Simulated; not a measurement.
# Charge state 0 of Si_N in GaN (P6_3mc), part 2 of 2

One charge state (0) of a substitutional impurity in GaN (P6_3mc), run in a cell of 72 host atoms with 1 N taken out and 1 Si put in.

Plane-wave PAW DFT, r2SCAN; relaxation and single points of a defect supercell.

So far: Starting point; Geometry, r2SCAN.

## (2) Geometry, r2SCAN (continued)

Level of this step: plane-wave PAW DFT, r2SCAN; relaxation of all atoms of a defect supercell; PAW set soft_1.

The steps of the relaxation:

| step | energy less that of the first step (eV) | largest force component (eV/Å) |
| --- | --- | --- |
| 1 | 0.0000 | 8.3172 |
| 2 | -4.5627 | 1.7273 |
| 3 | -5.2864 | 2.0631 |
| 4 | -5.4903 | 0.4170 |
| 5 | -5.5035 | 0.0612 |
| 6 | -5.5044 | 0.0231 |
| 7 | -5.5045 | 0.0078 |

The atoms that moved most (Å, from the sites as typed, ahead of the random displacement, the mean shift of all atoms taken out):

| atom | dx | dy | dz | length |
| --- | --- | --- | --- | --- |
| Ga33 | 0.031 | -0.018 | -0.321 | 0.323 |
| Ga34 | -0.212 | 0.121 | 0.159 | 0.291 |
| Ga26 | -0.061 | -0.218 | 0.110 | 0.251 |
| Ga58 | 0.158 | 0.160 | 0.109 | 0.250 |
| N60 | 0.066 | 0.033 | -0.124 | 0.144 |
| N28 | 0.004 | -0.074 | -0.124 | 0.144 |
| N40 | -0.042 | 0.024 | 0.107 | 0.118 |
| N32 | -0.001 | -0.062 | 0.089 | 0.108 |

The largest force component ends at 0.0078 eV/Å, within the tolerance of 0.02 eV/Å. The energy fell by 5.50 eV, counted from the randomly displaced start.

Neighbours of Si35 at the end:

| atom | distance (Å) |
| --- | --- |
| Ga33 | 2.207 |
| Ga58 | 2.210 |
| Ga26 | 2.211 |
| Ga34 | 2.257 |
| N27 | 3.205 |
| N59 | 3.206 |
| N43 | 3.224 |
| N11 | 3.224 |
| N36 | 3.228 |
| Ga37 | 3.253 |
| N28 | 3.265 |
| N67 | 3.266 |
| N3 | 3.266 |
| N60 | 3.266 |

## (3) Levels and charges at this geometry

The relaxed structure is kept and the sampling changed to a 2×2×2 shifted mesh. This run also reports how far each state near the gap is spread, and the spin density at the nuclei.

The sampling is now a 2×2×2 shifted mesh.

q0_M1.point/input.yaml

```yaml
crystal:
  checkpoint: "../q0_M1.relax.run"
  host: checkpoint
basis:
  ecutwfc: 500
  xc_grid: 2
hamiltonian:
  xc: r2scan
  pseudopotentials: { kind: paw, paw: { folder: soft_1 } }
kpoints:
  mp_grid: { grid: [2, 2, 2], shift: [0.5, 0.5, 0.5] }
magnetization:
  spin_polarized: true
  initial_magnetization: 1
  spin_locking: { lock_magnetization: hard }
scf:
  occupations: { method: fermi_dirac, width: 0.01 }
  max_iter: 60
output:
  forces: true
  eigenvalues: true
  charged_corrections:
    epsilon: [5.83, 5.83, 6.02]
    static_epsilon: [10.1, 10.1, 11.19]
    defect_position: [0.555556, 0.444444, 0.437947]
  eigenstates: { localisation: true }
  populations: true
  efg: {}
checkpoint:
  read: "../q0_M1.relax.run"
  write: "../q0_M1.point.run"
  compress: false
  write_wavefunctions: false
  write_every: 100000
```

Run with:

```console
dft run input.yaml --threads 4 --pin off --max-ram 15073MiB --backend cpu --events-out ev --progress --plain --runs-dir out
```

Numbers of over 12 decimals in the logs are rounded to 6 here.

Output:

```text
[...]
crystal.checkpoint: the structure is that of <dir>, a `relax` run, at its step 7: its result, under r2scan at a charge of 0 e; 72 atoms read, 0 with a starting moment; crystal.structure_sha256 for this input is
[...]
Crystal: 72 atoms, lattice volume = 818.845 Å³
Basis set: ecut = 500 eV, 20899 PW (Γ), exchange–correlation on 144×144×160 points (8 copies of the dense FFT grid, shifted against one another)
Bands: 396, of which v1, the nominal top of the filled ones, is band 324 counted from 1 (323 counted from 0)
Symmetry: 1 space group operations
[...]
k-points: 4 of 8 (time reversal used)
[...]
Stability of the state it starts from, as read at its close in the collinear treatment: not read, because the mixer in use, unlike msr1, does not test its closes by its own steps (another_mixer); its run was given moments
Starting moments: Σ|m| = 1 μB on 72 of 72 sites; this step starts from the density that it was given
[...]
SCF iter  14: F=-150597.981368 eV  HF=-150597.981368 eV  |F-HF|=1.75e-9  |Δ(HF+E_count)|=   2.68e-9  Δρ=3.78e-7 (↑3.78e-7 ↓3.44e-7)  dr2=2.51e-9  dr2_τ=2.30e-11  dr2_m=1.83e-10  M=1.000 μB ∫|m|=1.166 μB  ethr=3.89e-12  ⟨swp⟩=5.0  Hψ=10698  notcnv=0
SCF 1 converged in 14 iterations: F = -150597.981368 eV  dr2 = 2.51e-9
[...]
this state was not tested for a lower state beside it, because the mixer in use, unlike msr1, does not test its closes by its own steps (another_mixer; see scf.mixing.algorithm and scf.lower_state_search)
SCF converged after 14 iterations
Magnetization: 1.0000 μB (324.0000 up, 323.0000 down)
Absolute magnetization: 1.1715 μB (∫|ρ↑−ρ↓|, with the PAW one-centre terms)
[...]
Per-site moments (μB) at R_I (Å): [(6.853484897644796e-5, 0.801412), (-0.0002312, 0.799994), (-0.00130002, 0.781992), [... 69 left out ...]
Free energy (F): -150597.981368 eV
[...]
Internal energy: -150597.981365 eV  (E = F + TS)
E sigma→0 (E₀):  -150597.981366 eV
Entropy (-TS):   -0.000003 eV (-0.000 meV/atom)
Fermi energy:    10.804528 (↑ 11.736878, ↓ 10.804528) eV
[...]
--- Forces (eV/Å), atoms counted from 1 ---
  atom   1  Ga    -0.01716826    -0.01749229     0.00636091
  atom   2  Ga     0.00648451    -0.01599467    -0.00119352
  [... 8 atoms left out ...]
  atom  11  N      0.02498956     0.01407453    -0.00017282
  [... 14 atoms left out ...]
  atom  26  Ga    -0.00717623    -0.00020573    -0.00704778
  atom  27  N      0.02099770    -0.01013056    -0.00929192
  [... 5 atoms left out ...]
  atom  33  Ga    -0.01474140     0.00497042    -0.00776655
  atom  34  Ga    -0.03254158     0.01072203     0.00850840
  atom  35  Si     0.06685961    -0.02310170     0.01206742
  [... 1 atom left out ...]
  atom  37  Ga     0.00259821    -0.00137011     0.00814882
  [... 5 atoms left out ...]
  atom  43  N      0.00169823    -0.03145736     0.00236091
  [... 14 atoms left out ...]
  atom  58  Ga    -0.01377780    -0.01373838    -0.01304572
  atom  59  N      0.02649260    -0.00902689     0.00508586
  [... 13 atoms left out ...]
  max |Σ_I F_I| component: 3.42e-3 eV/Å
--- PAW observables at the nuclei: V_zz in 10²¹ V/m², potentials from the cell's mean, atoms counted from 1 ---
  [... 20 lines on atoms farther from the defect left out ...]
  atom  11  N  V_zz =    +0.841104   η = 0.2619   by run symmetry: allowed
            electrostatic potential = -517.920169 V   contact ρ = 1412.622556 e/Å³   contact ρ_s (e/Å³): all electrons +0.284385, valence +0.369291
  [... 28 lines on atoms farther from the defect left out ...]
  atom  26  Ga V_zz =    +3.112773   η = 0.6495   by run symmetry: allowed
[...]
atom  27  N  V_zz =    +0.779288   η = 0.7116   by run symmetry: allowed
[...]
atom  33  Ga V_zz =    -3.556702   η = 0.4726   by run symmetry: allowed
[...]
atom  34  Ga V_zz =    +4.902571   η = 0.4603   by run symmetry: allowed
[...]
atom  35  Si V_zz =    +9.591665   η = 0.0667   by run symmetry: allowed
[...]
atom  37  Ga V_zz =    +1.588931   η = 0.6684   by run symmetry: allowed
[...]
atom  43  N  V_zz =    +0.829864   η = 0.1967   by run symmetry: allowed
[...]
atom  58  Ga V_zz =    +3.207130   η = 0.7491   by run symmetry: allowed
[...]
atom  59  N  V_zz =    +0.801572   η = 0.7799   by run symmetry: allowed
[...]
--- Band table (eV; the first three rows and the last of 8) ---
[...]
[... further k-points left out ...]
--- Löwdin populations: 72 sites ---
  site symbol       q [e]    m [muB]
     0     Ga     12.1356     0.0003
     1     Ga     12.1331    -0.0025
  [... 8 atoms left out ...]
    10      N      5.7997     0.0799
  [... 14 atoms left out ...]
    25     Ga     12.3592     0.0264
    26      N      5.7997     0.0740
  [... 5 atoms left out ...]
    32     Ga     12.3602    -0.0098
    33     Ga     12.3141     0.1001
    34     Si      4.2039     0.4505
  [... 1 atom left out ...]
    36     Ga     12.1317    -0.0031
  [... 5 atoms left out ...]
    42      N      5.7993     0.0818
  [... 14 atoms left out ...]
    57     Ga     12.3608     0.0234
    58      N      5.8002     0.0717
  [... 13 atoms left out ...]
  spilling = 0.001764 (of n_electrons = 647.000000)
```

The job ended after 7 min (4 threads of Intel Xeon 6975P-C (Granite Rapids), shared host; peak memory 8.1 GiB).

In the SCF lines HF is the Harris–Foulkes energy and dr2 the Hartree energy of the density residual, in eV; the loop may stop once dr2 is under the threshold and the program's other checks hold. Hψ counts applications of the Hamiltonian.

Under r2SCAN at a 2×2×2 shifted mesh the largest force component on this structure is 0.07 eV/Å.

From eigenstates.tsv, first k-point; energies on the run's zero. The participation number counts the atoms that a state is spread over, of 72; bands count from 0.

| spin | band | energy (eV) | occupation | participation | largest share on | share |
| --- | --- | --- | --- | --- | --- | --- |
| down | 317 | 8.915 | 1.00 | 41.5 | N44 | 0.05 |
| down | 318 | 8.955 | 1.00 | 39.7 | N44 | 0.04 |
| down | 319 | 9.136 | 1.00 | 42.6 | N20 | 0.04 |
| down | 320 | 9.200 | 1.00 | 41.7 | N52 | 0.04 |
| down | 321 | 10.135 | 1.00 | 8.2 | Si35 | 0.30 |
| down | 322 | 10.306 | 1.00 | 8.6 | Si35 | 0.29 |
| down | 323 | 10.982 | 0.00 | 7.3 | Si35 | 0.31 |
| down | 324 | 13.502 | 0.00 | 68.5 | N19 | 0.02 |
| down | 325 | 14.224 | 0.00 | 58.5 | Ga34 | 0.04 |
| down | 326 | 14.236 | 0.00 | 60.0 | N19 | 0.03 |
| down | 327 | 14.423 | 0.00 | 64.3 | Si35 | 0.03 |
| up | 318 | 8.938 | 1.00 | 40.0 | N63 | 0.04 |
| up | 319 | 9.122 | 1.00 | 42.6 | N20 | 0.04 |
| up | 320 | 9.180 | 1.00 | 41.2 | N52 | 0.04 |
| up | 321 | 9.969 | 1.00 | 9.0 | Si35 | 0.29 |
| up | 322 | 10.158 | 1.00 | 8.8 | Si35 | 0.29 |
| up | 323 | 10.209 | 1.00 | 8.8 | Si35 | 0.28 |
| up | 324 | 13.487 | 0.00 | 68.4 | N19 | 0.02 |
| up | 325 | 14.194 | 0.00 | 56.5 | Ga34 | 0.05 |
| up | 326 | 14.216 | 0.00 | 56.3 | Ga26 | 0.04 |
| up | 327 | 14.402 | 0.00 | 64.2 | Si35 | 0.03 |
| up | 328 | 14.492 | 0.00 | 65.4 | Ga5 | 0.03 |

Under r2SCAN at the first k-point of a 2×2×2 shifted mesh, the highest filled state is spin down, spread over 9 of 72 atoms, and the lowest empty one, 0.68 eV above it, is spin down, spread over 7 of 72 atoms.

Valence electrons by atom (Löwdin), nearest atoms first, with the excess over far atoms of the same element, which can also hold differences between inequivalent host sites (the log counts sites from 0):

| atom | distance from the centre (Å) | electrons | excess |
| --- | --- | --- | --- |
| Si35 | 0.07 | 4.204 | - |
| Ga26 | 2.19 | 12.359 | 0.210 |
| Ga58 | 2.19 | 12.361 | 0.212 |
| Ga34 | 2.23 | 12.314 | 0.165 |
| Ga33 | 2.27 | 12.360 | 0.211 |
| Ga37 | 3.19 | 12.132 | -0.018 |
| N27 | 3.21 | 5.800 | -0.022 |
| N59 | 3.21 | 5.800 | -0.022 |

The largest moments in the atoms' spheres: Si35 0.16, N43 0.07, N11 0.06, N27 0.06, N59 0.06, Ga34 0.03 μB.

Contact couplings A = (2/3) μ0 ge μB gN μN ρs / (2S h), for each element's most abundant magnetic isotope:

| atom | isotope | distance from the centre (Å) | contact spin density (e/Å³) | A (MHz) |
| --- | --- | --- | --- | --- |
| Ga34 | 69Ga | 2.23 | 1.20 | 190.8 |
| Si35 | 29Si | 0.07 | 0.434 | -57.2 |
| Ga33 | 69Ga | 2.27 | -0.324 | -51.7 |
| Ga26 | 69Ga | 2.19 | 0.271 | 43.1 |
| Ga42 | 69Ga | 4.90 | 0.247 | 39.4 |
| Ga10 | 69Ga | 4.90 | 0.237 | 37.8 |
| Ga58 | 69Ga | 2.19 | 0.222 | 35.4 |
| Ga50 | 69Ga | 3.71 | -0.0980 | -15.6 |
| N27 | 14N | 3.21 | 0.297 | 14.2 |
| N43 | 14N | 3.22 | 0.294 | 14.1 |

From the caveats of place-levels on the r2SCAN run of this state at a 2×2×2 shifted mesh, each cut to its opening words:

- charge 0 (1 μB): its displacements don't fall off away from the defect: farther atoms stand 0.026 Å off the host's places
- charge 0 (1 μB): flagged: stability check not made

## (4) What came out

| Quantity | Value |
| --- | --- |
| charge | 0 |
| total moment | 1.00 μB, locked in the input |
| energy gained in the first finished relaxation of this state as set up | 5.50 eV, from the randomly displaced start |
| largest displacement from the ideal sites | 0.32 Å |
| neighbours of Si35 | Ga 2.21, Ga 2.21, Ga 2.21, Ga 2.26, N 3.21, N 3.21, N 3.22, N 3.22, N 3.23, Ga 3.25, N 3.27, N 3.27, N 3.27, N 3.27 Å |
| move of Si35 off its site | 0.07 Å |
| highest filled state at the first k-point | spin down, spread over 9 of 72 atoms |
| lowest empty state at the first k-point | 0.68 eV above it, spin down, spread over 7 of 72 atoms |
| largest contact hyperfine coupling | 191 MHz (69Ga, Ga34) |

What this shows: At charge 0 the cell relaxes by 5.50 eV from its start (a figure that depends in part on that start) in its first finished relaxation; after the last one (r2SCAN) atoms stand up to 0.32 Å from the ideal sites; at the first k-point the highest filled state is spread over 9 of 72 atoms and the lowest empty one lies 0.68 eV above it. place-levels (r2SCAN) holds charge 0 at 1 μB, and puts (+1/0) at 0.70 eV and (0/−1) at 1.38 eV above the valence top, with a gap of 2.35 eV. The energy fell by 5.504 eV from the randomly displaced start; against the sites as typed, Ga33 ends farthest off, by 0.32 Å, once the mean shift is taken out. Limits: r2SCAN makes the gap too small and tends to spread out bound carriers.

[Logs are printed without paths, hosts, clocks, repeated set-up lines and the standing remarks that a program may print on its own settings, such as how far it seeks lower states.]

[Hosts, paths, dates, database ids (printed as entryN), source tags and the programs' standing remarks are cut or masked in the printed files.]

[A defect's name tells the site on which it was built; relaxed atoms can leave that site.]

[For some hosts the program warned that the k-mesh of the response run may be too coarse for force constants and the static dielectric constant; such warnings are not shown here.]
